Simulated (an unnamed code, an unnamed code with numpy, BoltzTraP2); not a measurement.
**What limits the mobility in SiC (Moissanite 6H)**

Aim: how strongly do carriers in SiC (Moissanite 6H) couple to the lattice, and what mobility can be expected?

Method: DFT PBEsol, scalar-relativistic, plane waves, PAW, in the unnamed code.

Experimental background.

“Lattice Defects and Exfoliation Efficiency of 6H-SiC via H2+ Implantation at Elevated Temperature” (2020, pmc:7765353) quotes from earlier work for SiC, 6H polytype (as-grown research grade wafer, Si-face (0001), before implantation, 300 K): Raman mode (A1(LA), lower-frequency line) 504 cm⁻¹ [paper calls it second-order, but it is a folded longitudinal acoustic first-order mode]; Raman mode (A1(LA), higher-frequency line) 513 cm⁻¹ [paper calls it second-order, but it is a folded longitudinal acoustic first-order mode].

The database entry behind the starting cell differs from later determinations by our own check (an axis about 0.5 % long against later determinations), so it need not match the best structure at ambient conditions.

### Step 1. The starting structure

Symmetry: P6_3mc, No. 186, hexagonal system. The conventional cell has a = 3.095 Å, b = 3.095 Å, c = 15.170 Å, α = 90.00°, β = 90.00°, γ = 120.00°. Si has 4 C at 1.90 Å nearest. Nearest to Si lie 4 C at 1.90 Å. Nearest to C lie 4 Si at 1.90 Å. C has 4 Si at 1.90 Å nearest. Farther neighbours are not listed.

### Step 2. Run at the given cell

The cell keeps its given size, so that the results do not carry the functional's error in volume. The ions relax in it.

input.yaml

```yaml
crystal:
  lattice:
    - [3.095, 0.0, 0.0]
    - [-1.5475, 2.680349, 0.0]
    - [0.0, 0.0, 15.17]
  atoms:
    - { symbol: Si, position: [0.0, 0.0, 0.125] }
    - { symbol: Si, position: [0.0, 0.0, 0.625] }
    - { symbol: Si, position: [0.333333, 0.666667, 0.2917] }
    - { symbol: Si, position: [0.666667, 0.333333, 0.7917] }
    - { symbol: Si, position: [0.333333, 0.666667, 0.9583] }
    - { symbol: Si, position: [0.666667, 0.333333, 0.4583] }
    - { symbol: C, position: [0.0, 0.0, 0.0] }
    - { symbol: C, position: [0.0, 0.0, 0.5] }
    - { symbol: C, position: [0.333333, 0.666667, 0.1667] }
    - { symbol: C, position: [0.666667, 0.333333, 0.6667] }
    - { symbol: C, position: [0.333333, 0.666667, 0.8333] }
    - { symbol: C, position: [0.666667, 0.333333, 0.3333] }
kpoints:
  mp_grid: { grid: [12, 12, 2] }
hamiltonian:
  xc: pbesol
scf:
  occupations: { method: gaussian, width: 0.02 }
output:
  forces: true
  stress: true
  eigenvalues: true
  populations: true
  write_density: true
  write_potential: true
  elf: true
  volumetric_format: npy
relax:
  adjacent_minimum: "off"
  f_tol: 0.001
  max_steps: 60
```

Command:

```bash
> dft run input.yaml --threads 4 --pin off --max-ram 16384MiB --backend cpu --events-out ev --progress --plain --runs-dir out
```

Numbers of over 12 decimals in the logs are rounded to 6 here.

What it wrote:

```text
[...]
- { symbol: C, position: [0.666667, 0.333333, 0.333300] }
--- Löwdin populations: 12 sites ---
  site symbol       q [e]
     0     Si      2.9710
     1     Si      2.9710
     2     Si      2.9711
     3     Si      2.9711
     4     Si      2.9580
     5     Si      2.9580
     6      C      4.9644
     7      C      4.9644
     8      C      4.9537
     9      C      4.9537
    10      C      4.9515
    11      C      4.9515
  spilling = 0.009595 (of n_electrons = 48.000000)
[key lines of the parts left out:]
SCF converged after 6 iterations
Free energy (F): -5212.233194 eV
Fermi energy:    10.253543 eV
P = ⅓ Tr σ = -3.1560 GPa (-31.560 kbar)
```

The job ended after 18 s (4 threads of Arm Neoverse V2, shared host; peak memory 0.49 GiB).

The steps of the relaxation:

| step | energy less that of the first step (eV) | largest force component (eV/Å) |
| --- | --- | --- |
| 1 | 0.0000 | 0.1432 |
| 2 | -0.0007 | 0.0656 |
| 3 | -0.0009 | 0.0095 |
| 4 | -0.0009 | 0.0021 |
| 5 | -0.0009 | 0.0000 |

The run keeps the 12 symmetry operations that it works with, so distortions that break them were not tested.

The relaxed structure:

```cif
data_structure
_symmetry_space_group_name_H-M 'P 1'
_symmetry_Int_Tables_number 1
_cell_length_a 3.0950
_cell_length_b 3.0950
_cell_length_c 15.1700
_cell_angle_alpha 90.000
_cell_angle_beta 90.000
_cell_angle_gamma 120.000
_cell_volume 125.85
loop_
_atom_site_label
_atom_site_type_symbol
_atom_site_fract_x
_atom_site_fract_y
_atom_site_fract_z
_atom_site_occupancy
Si1 Si 0.00000 0.00000 0.12506 1
Si2 Si 0.00000 0.00000 0.62506 1
Si3 Si 0.33333 0.66667 0.29184 1
Si4 Si 0.66667 0.33333 0.79184 1
Si5 Si 0.33333 0.66667 0.95833 1
Si6 Si 0.66667 0.33333 0.45833 1
C7 C 0.00000 0.00000 0.99966 1
C8 C 0.00000 0.00000 0.49966 1
C9 C 0.33333 0.66667 0.16681 1
C10 C 0.66667 0.33333 0.66681 1
C11 C 0.33333 0.66667 0.83330 1
C12 C 0.66667 0.33333 0.33330 1
```

This step gave:

```
free energy                         : -5212.2332 eV
pressure                            : -3.156 GPa
energy per atom                     : -434.3528 eV
volume per atom                     : 10.49 Å³
VBM k                               : 0, 0, 0
CBM k                               : 0, -0.5, 0
gap on the ground-state mesh        : 1.927 eV
direct gap on the ground-state mesh : 3.025 eV
```

First to last step the energy falls by 0.001 eV; the largest move, 0.005 Å, is that of C7 and 1 other atom alike.

### Step 3. Curvature at the band edges

Central differences along 13 directions give the curvature at each extremum. Two step lengths are used, which the caption names.

input.yaml

```yaml
crystal:
  lattice:
    - [3.0950002167, 0.0, 0.0]
    - [-1.5475001083, 2.6803488124, 0.0]
    - [0.0, 0.0, 15.17]
  atoms:
    - { symbol: Si, position: [0.0, 0.0, 0.1250583494] }
    - { symbol: Si, position: [0.0, 0.0, 0.6250583494] }
    - { symbol: Si, position: [0.3333333333, 0.6666666667, 0.2918384344] }
    - { symbol: Si, position: [0.6666666667, 0.3333333333, 0.7918384344] }
    - { symbol: Si, position: [0.3333333333, 0.6666666667, 0.9583279452] }
    - { symbol: Si, position: [0.6666666667, 0.3333333333, 0.4583279452] }
    - { symbol: C, position: [0.0, 0.0, -0.0003377884] }
    - { symbol: C, position: [0.0, 0.0, 0.4996622116] }
    - { symbol: C, position: [0.3333333333, 0.6666666667, 0.1668127793] }
    - { symbol: C, position: [0.6666666667, 0.3333333333, 0.6668127793] }
    - { symbol: C, position: [0.3333333333, 0.6666666667, 0.83330028] }
    - { symbol: C, position: [0.6666666667, 0.3333333333, 0.33330028] }
kpoints:
  mp_grid: { grid: [12, 12, 2] }
hamiltonian:
  xc: pbesol
scf:
  occupations: { method: gaussian, width: 0.01 }
  n_extra_bands: 18
output:
  eigenvalues: true
  eigenstates:
    kpoints:
      - [0.0, -0.5, 0.241761712]
      - [0.003940677, -0.501970338, 0.241761712]
      - [0.0, -0.496587274, 0.241761712]
      - [0.0, -0.5, 0.261076756]
      - [0.002786479, -0.498980078, 0.241761712]
      - [0.002786479, -0.503806401, 0.241761712]
      - [0.002786479, -0.50139324, 0.25541951]
      - [0.002786479, -0.50139324, 0.228103913]
      [... 98 more points cut here ...]
checkpoint:
  read: start.run
  write: ck
  compress: false
  write_wavefunctions: false
  write_every: 100000
```

What it wrote:

```text
Warning: checkpoint.read: basis.xc_grid differs: saved 2, current 1 (points along each axis for each point of the dense box; where the key is left out runs that use forces, runs that use the stress, dielectric runs by a finite field, finite-displacement phonons, runs of phonons.displacement_patterns under a GGA or a meta-GGA, phonons by method: dfpt, dielectric runs by the response, runs on support functions, runs on [...]
[...]
--- Band table (eV; the first three rows and the last of 38) ---
  k-point 0: bands = [... 20 lower, 8.9857, 9.2646, 9.2899, 9.2899, 14.2705, 14.4414, 14.8466, 15.3576, ... 14 higher]
  k-point 1: bands = [... 20 lower, 9.1935, 9.1935, 9.1935, 9.1935, 14.3373, 14.3373, 15.0794, 15.0794, ... 14 higher]
  k-point 2: bands = [... 20 lower, 8.8422, 8.8745, 9.1862, 9.2425, 14.5898, 14.7846, 15.0304, 15.4909, ... 14 higher]
  k-point 37: bands = [... 20 lower, 6.6595, 6.6595, 7.0353, 7.0353, 12.8483, 12.8483, 13.5214, 13.5214, ... 14 higher]
[key lines of the parts left out:]
SCF converged after 6 iterations
Free energy (F): -5212.233322 eV
Fermi energy:    10.253579 eV
```

The job ended after 15 s (4 threads; peak memory 0.57 GiB; 59 s of CPU time).

This step gave:

```
free energy                     : -5212.2333 eV
gap                             : 1.919 eV
least direct gap at the extrema : 3.068 eV
```

Principal masses from central differences at 0.008 and 0.03 1/Å; none where several bands meet, where no mass tensor could be fitted or where the gap at the point is too small for a parabola. Band extrema:

| band | point | k1 | k2 | k3 | valleys in the zone | degeneracy | E - E_VBM (eV) | direct gap there (eV) | m1 (m_e) | m2 (m_e) | m3 (m_e) | DOS mass of one valley (m_e) | conductivity mass (m_e) | non-parabolicity (1/eV) |
| --- | --- | --- | --- | --- | --- | --- | --- | --- | --- | --- | --- | --- | --- | --- |
| conduction | (0,-0.5,0.24) | 0 | -0.5 | 0.2418 | 6 | 1 | 1.919 | 3.068 | 0.234 | 0.743 | 1.47 | 0.635 | 0.476 | - |
| valence | Γ | 0 | 0 | 0 | 1 | 2 | 0 | 4.981 | - | - | - | - | - | - |

The refined gap is 1.919 eV, 8 meV under the value on the ground-state mesh, which misses an extremum.

### Step 4. Deformation potentials

Levels of different cells share no zero. Differences between bands need none; single edges are taken against the potential at the nuclei.

This step: DFT PBEsol, scalar-relativistic, plane waves, PAW (unnamed code with numpy post-processing).

This step gave:

```
modulus for uniform scaling (Voigt)     : 209.7 GPa
conduction volume potential             : 3.549 eV, from the electrostatic potential at the nuclei
valence volume potential                : 3.459 eV, from the electrostatic potential at the nuclei
longitudinal constants                  : 476.1, 476.1, 525.9 GPa, along x, y and z of the run's Cartesian frame, ions relaxed
bulk modulus                            : 209.7 GPa
volume deformation potential of the gap : 0.09 eV, dE_gap/dlnV
pressure coefficient of the gap         : -0.4 meV/GPa
```

Central differences at +-0.005; hydro per unit volume strain; mean over a degenerate set; potential at the nuclei: smooth potential under a Gaussian of 0.2 Å, mean over atoms; neither reference gives absolute potentials; axial rows are left out, since a level close to the edge can cross it under strain. Deformation, by row:

```csv
strain,band,point,kx (Å⁻¹),ky (Å⁻¹),kz (Å⁻¹),"dE/d(strain), from the electrostatic potential at the nuclei (eV)",the same from the deepest semicore band (eV),lowest branch less the mean (eV),highest branch less the mean (eV)
hydro,conduction,"(0,-0.5,0.24)",-1.015,0.586,-0.1,3.549,-,-,-
hydro,valence,Γ,0,0,0,3.459,-,0,0
```

One per cent more volume, by uniform scaling, moves the gap of 1.92 eV by +1 meV.

### Step 5. Linear response at Γ

The response to fields and displacements at Γ gives ε∞, the Born charges and the optical modes.

This step: DFT PBEsol, scalar-relativistic, plane waves, PAW (unnamed code).

input.yaml, the sections that differ from step 3:

```yaml
scf:
  occupations: { method: fixed }
output:
  eigenvalues: true
phonons:
  method: dfpt
  dielectric: true
  rigid_motions: translations
# crystal, kpoints, hamiltonian: as in step 3
# checkpoint: removed
```

What it wrote:

```text
[...]
Crystal: 12 atoms, lattice volume = 125.845 Å³
Basis set: ecut = 420 eV, 2451 PW (Γ), exchange–correlation on 48×48×216 points (8 copies of the dense FFT grid, shifted against one another)
Bands: 36, of which v1, the nominal top of the filled ones, is band 24 counted from 1 (23 counted from 0)
Symmetry: 12 space group operations
k-points: 86 of 288 (irreducible under 2 space group operations, time reversal used)
[...]
ω (cm⁻¹)  modes    IR ((D/Å)²/amu)
[...]
optical modes at Γ + LO–TO along q̂ = [0.0000, 1.0000, 0.0000]:
      ω (cm⁻¹)  modes    IR ((D/Å)²/amu)
[...]
optical modes at Γ + LO–TO along q̂ = [0.0000, 0.0000, 1.0000]:
      ω (cm⁻¹)  modes    IR ((D/Å)²/amu)
[...]
861.04      1             0.0821
        911.73      1             0.0000
        919.10      1             0.0000
        934.70      1           124.9067
[key lines of the parts left out:]
SCF converged after 10 iterations
Free energy (F): -5212.233194 eV
Fermi energy:    9.289911 eV
```

Wall time 2.5 min (4 threads); peak memory 1.9 GiB; 9.6 min of CPU time.

Numbers from this step:

```
free energy : -5212.2332 eV
point group : 6mm
```

ε∞:

```
7.14 0.00 0.00
0.00 7.14 0.00
0.00 0.00 7.39
```

ε₀ (ions relaxed, fixed cell):

```
10.51  0.00  0.00
 0.00 10.51  0.00
 0.00  0.00 11.01
```

Born charge (rows field, columns displacement) (e), principal values of the symmetric part by kind of site:

```
atom  atoms with these values    low  middle   high   mean
 Si1                        2   2.60    2.68   2.68   2.65
 Si3                        2   2.71    2.71   2.79   2.74
 Si5                        2   2.69    2.69   2.88   2.75
  C7                        2  -2.71   -2.71  -2.70  -2.71
  C9                        2  -2.81   -2.67  -2.67  -2.72
 C11                        2  -2.76   -2.69  -2.69  -2.72
```

In full for C7:

```
-2.71  0.00  0.00
 0.00 -2.71  0.00
 0.00  0.00 -2.70
```

Transverse modes. Lines of the infrared spectrum (strongest = 100):

```csv
position (cm⁻¹),lines merged,"IR intensity ((D/A)^2/amu), degenerate modes summed, relative"
139,1,0.0
144,1,0.0
225,1,0.0
230,1,0.0
255,1,0.0
272,1,0.0
275,1,0.0
489,1,0.1
497,1,0.0
594,1,0.0
746,1,0.0
749,1,0.1
756,1,0.0
766,2,52
767,1,0.0
774,1,100
811,1,0.0
857,1,0.1
861,1,0.0
912,1,0.0
919,1,0.0
```

No LO-TO term; unit eigenvectors of the mass-weighted matrix. The modes at Γ (shares of kinetic energy by element, %):

```csv
mode,frequency (cm⁻¹),symmetry,Si %,C %
1,0.0,-,70,30
2,0.0,-,70,30
3,0.0,-,70,30
4,139.3,E2,71,29
5,139.3,E2,71,29
6,143.6,E2,71,29
7,143.6,E2,71,29
8,225.1,E1,73,27
9,225.1,E1,73,27
10,230.4,E1,74,26
11,230.4,E1,74,26
12,254.9,E2,74,26
13,254.9,E2,74,26
14,272.3,B1,72,28
15,274.7,B1,72,28
16,488.7,A1,82,18
17,496.7,A1,82,18
18,593.7,B1,100,0
19,746.3,E2,26,74
20,746.3,E2,26,74
21,749.1,E1,27,73
22,749.1,E1,27,73
23,756.5,E1,26,74
24,756.5,E1,26,74
25,765.5,-,30,70
26,766.1,-,29,71
27,766.1,-,29,71
28,767.3,-,28,72
29,767.3,-,28,72
30,774.5,E1,30,70
```

Displacements in mode 5 (139.3 cm⁻¹), the largest set to 1:
```
Si1 -0.70 -0.02  0.00
Si2  0.70  0.02  0.00
Si3 -1.00 -0.02  0.00
Si4  1.00  0.02  0.00
Si5  0.32  0.01  0.00
Si6 -0.32 -0.01  0.00
C7   0.20  0.00  0.00
C8  -0.20  0.00  0.00
C9  -0.76 -0.02  0.00
C10  0.76  0.02  0.00
C11  0.93  0.02  0.00
C12 -0.93 -0.02  0.00
```

Displacements in mode 11 (230.4 cm⁻¹), the largest set to 1:
```
Si1 -0.04  0.00  0.00
Si2 -0.04  0.00  0.00
Si3  1.00  0.01  0.00
Si4  1.00  0.01  0.00
Si5 -0.96 -0.01  0.00
Si6 -0.96 -0.01  0.00
C7  -0.94 -0.01  0.00
C8  -0.94 -0.01  0.00
C9   0.08  0.00  0.00
C10  0.08  0.00  0.00
C11  0.85  0.01  0.00
C12  0.85  0.01  0.00
```

The ions raise the dielectric constant from 7.22 to 10.7, as means over the axes. At Γ itself the modes leave out the LO-TO term; with it the longitudinal polar modes lie above their transverse partners.

### Step 6. Polaron and mobility models

The masses and dielectric data now enter closed formulas: Feynman's polaron for polar coupling, and, with the potentials and the stiffness, relaxation times for acoustic, polar and impurity scattering.

This step: DFT PBEsol, scalar-relativistic, plane waves, PAW (unnamed code with numpy post-processing).

This step gave:

```
electron hydrogenic level          : 56.8 meV, effective-mass donor or acceptor, conductivity mass and static constant
electron bohr radius               : 11.9 Å
Fröhlich estimate of the gap shift : -118.7 meV, zero-point, weak-coupling estimate
```

Parabolic valleys; elastic rates added, polar scattering with in-scattering (Rode's ladder). Holes at 300 K, model:

```csv
n = N_ionised (cm^-3),mobility (cm²/Vs),|S| (uV/K),conductivity (S/cm),power factor (uW/cm K²)
1.00e15,253,1178,0.0405,0.0562
1.00e16,244,983,0.39,0.377
1.00e17,206,796,3.31,2.09
1.00e18,126,619,20.1,7.72
1.00e19,53.8,436,86.2,16.4
1.00e20,30.1,229,482,25.3
```

Isotropic Froehlich model, one effective LO mode; binding, v, w, mass and radius near 0 K, while the mobility takes v and w at 300 K. Polarons, by row:

```csv
carrier,Froehlich alpha,alpha hw (meV),Feynman binding energy (meV),v,w,model mass v²/w² (band masses),radius (Å),Hellwarth mobility at 300 K (cm²/Vs)
electron,0.386,44.9,45.4,2.99,2.9,1.06,29.6,646
hole,0.635,73.8,74.8,3.02,2.87,1.11,14,145
```

300 K, model. Mobility, hole, mobility against carriers:

| carriers (cm^-3) | mobility, hole, mobility (cm²/Vs) |
| --- | --- |
| 1.0e15 | 253 |
| 1.0e16 | 244 |
| 1.0e17 | 206 |
| 1.0e18 | 126 |
| 1.0e19 | 53.8 |
| 1.0e20 | 30.1 |

Models at n = N_ionised = 1e16 cm^-3; no intervalley or optical deformation scattering. Table of electron mobility, Hellwarth polaron by temperature:

```csv
temperature (K),"electron mobility, Hellwarth polaron (cm²/Vs)"
100,1.9e6
150,31400
200,4310
300,646
400,263
500,156
700,87.2
```

Models at n = N_ionised = 1e16 cm^-3; no intervalley or optical deformation scattering. Table of hole mobility by temperature; values in cm²/Vs:

```csv
temperature (K),Hellwarth polaron,acoustic,polar optical,impurity,total
100,4.4e5,2390,5.2e6,5840,1260
150,7070,1300,59800,9600,906
200,970,844,6430,13700,610
300,145,460,656,23000,244
400,59.1,299,195,33300,110
500,35.1,214,89.9,44400,60
700,19.6,129,35.5,69000,27.1
```

Formulas: α = (e²/4πε₀ħ)(1/ε∞ − 1/ε₀)√(m/2ħω) with the density-of-states mass of one valley; Feynman's variational v and w at temperature (Ōsaka), with Hellwarth's mobility on the conductivity mass; acoustic rate ∝ D² kT g(E)/C; Brooks–Herring impurities; elastic rates added at each energy, and the polar term solved with its in-scattering on Rode's ladder of energies E ± ħω; hydrogenic level 13.6 eV · m/ε₀² on the conductivity mass. The relaxation-time rows were computed again from the same inputs, since a first pass had left out the in-scattering and read low.

The models took:

| Quantity | Value |
| --- | --- |
| masses from | DFT PBEsol, scalar-relativistic, plane waves, PAW  |
| coupling from | DFT PBEsol, scalar-relativistic, plane waves, PAW  |
| ε∞ | 7.221  |
| ε static | 10.68  |
| LO energy | 116.3 meV, effective (Hellwarth-Biaggio B) |
| longitudinal modulus | 492.7 GPa |
| potential reference | electrostatic potential at the nuclei  |
| electron DOS mass | 0.635 m_e, one valley and band |
| electron conductivity mass | 0.476 m_e |
| electron valleys or bands | 6  |
| hole DOS mass | 1.71 m_e, one valley and band |
| hole conductivity mass | 1.22 m_e |
| hole valleys or bands | 2  |
| hole deformation potential | 4.9 eV (0.5 at least) |

### Step 7. Summary of results

| Item | Value |
| --- | --- |
| electron polaron | α = 0.386, binding 45.4 meV, Hellwarth mobility (polar modes) 646 cm²/Vs at 300 K |
| hole polaron | α = 0.635, binding 74.8 meV, Hellwarth mobility (polar modes) 145 cm²/Vs at 300 K |
| hole mobility, model, 300 K, 1e17 cm⁻³ | 206 cm²/Vs |
| electron hydrogenic level | 56.8 meV, effective-mass donor or acceptor, conductivity mass and static constant |
| electron bohr radius | 11.9 Å |
| Fröhlich estimate of the gap shift | -118.7 meV, zero-point, weak-coupling estimate |

**Reading.** The relaxation-time mobilities include in-scattering, computed again from the inputs after a first pass without it. Both carriers couple weakly to the polar modes (α under 1), and a band picture holds. No relaxation-time mobility is given for the electron: the model takes no shear part into its acoustic potential for this edge. The continuum model cannot tell whether a carrier traps itself on a few atoms, as holes do in many halides and oxides. Two models stand side by side: the polaron model dresses the carrier and counts polar modes alone, while the relaxation-time model keeps the bare mass and adds acoustic and impurity scattering, so their mobilities need not agree. Hellwarth's formula also reads low where kT is well under the phonon energy, by about 3kT/2ħω. For holes at 300 K and 1e16 cm⁻³ the acoustic scattering limits the model's mobility. The masses differ strongly by direction, which one averaged mobility hides. These are closed-form models on parabolic, isotropic bands, good for trends. They leave out intervalley, optical deformation and piezoelectric scattering, so where polar coupling is weak the mobilities can be several times too high, for holes up to ten times. Semilocal functionals usually give gaps that are too small, and light masses that are too light along with them. The cell is held at the given size, where this functional leaves a pressure of -3.2 GPa; gaps, masses and elastic constants belong to that cell. Below cubic symmetry pressure strains the axes unequally, so the pressure coefficient is built from the potentials along the axes and differs from −a/B.

Computed beside measured:

| quantity | measured | PBEsol |
| --- | --- | --- |
| Raman mode, A1(LA), lower-frequency line (cm⁻¹) | 504 | 489 (-3.0 %) |
| Raman mode, A1(LA), higher-frequency … (cm⁻¹) | 513 | 497 (-3.2 %) |

Measured values from pmc:7765353 (2020).

How well it matches: The Raman mode is off by -3.0 %: fair agreement. The Raman mode is off by -3.2 %: fair agreement. The grades are ours: good and fair within 3 and 7 % for the Raman mode. 3 further measured lines are left out: they lack a usable label, or no computed mode of their label or degeneracy could be paired (by label, or within 15 % without labels). Zero-point motion and thermal motion (measured at up to 300 K) are not in the computed Raman mode.

[Launcher and loader lines and one remark on files are left out of these logs.]

[Logs are printed without paths, hosts, clocks, repeated set-up lines and the standing remarks that a program may print on its own settings, such as how far it seeks lower states.]

[Hosts, paths, dates, database ids (printed as entryN), source tags and the programs' standing remarks are cut or masked in the printed files.]
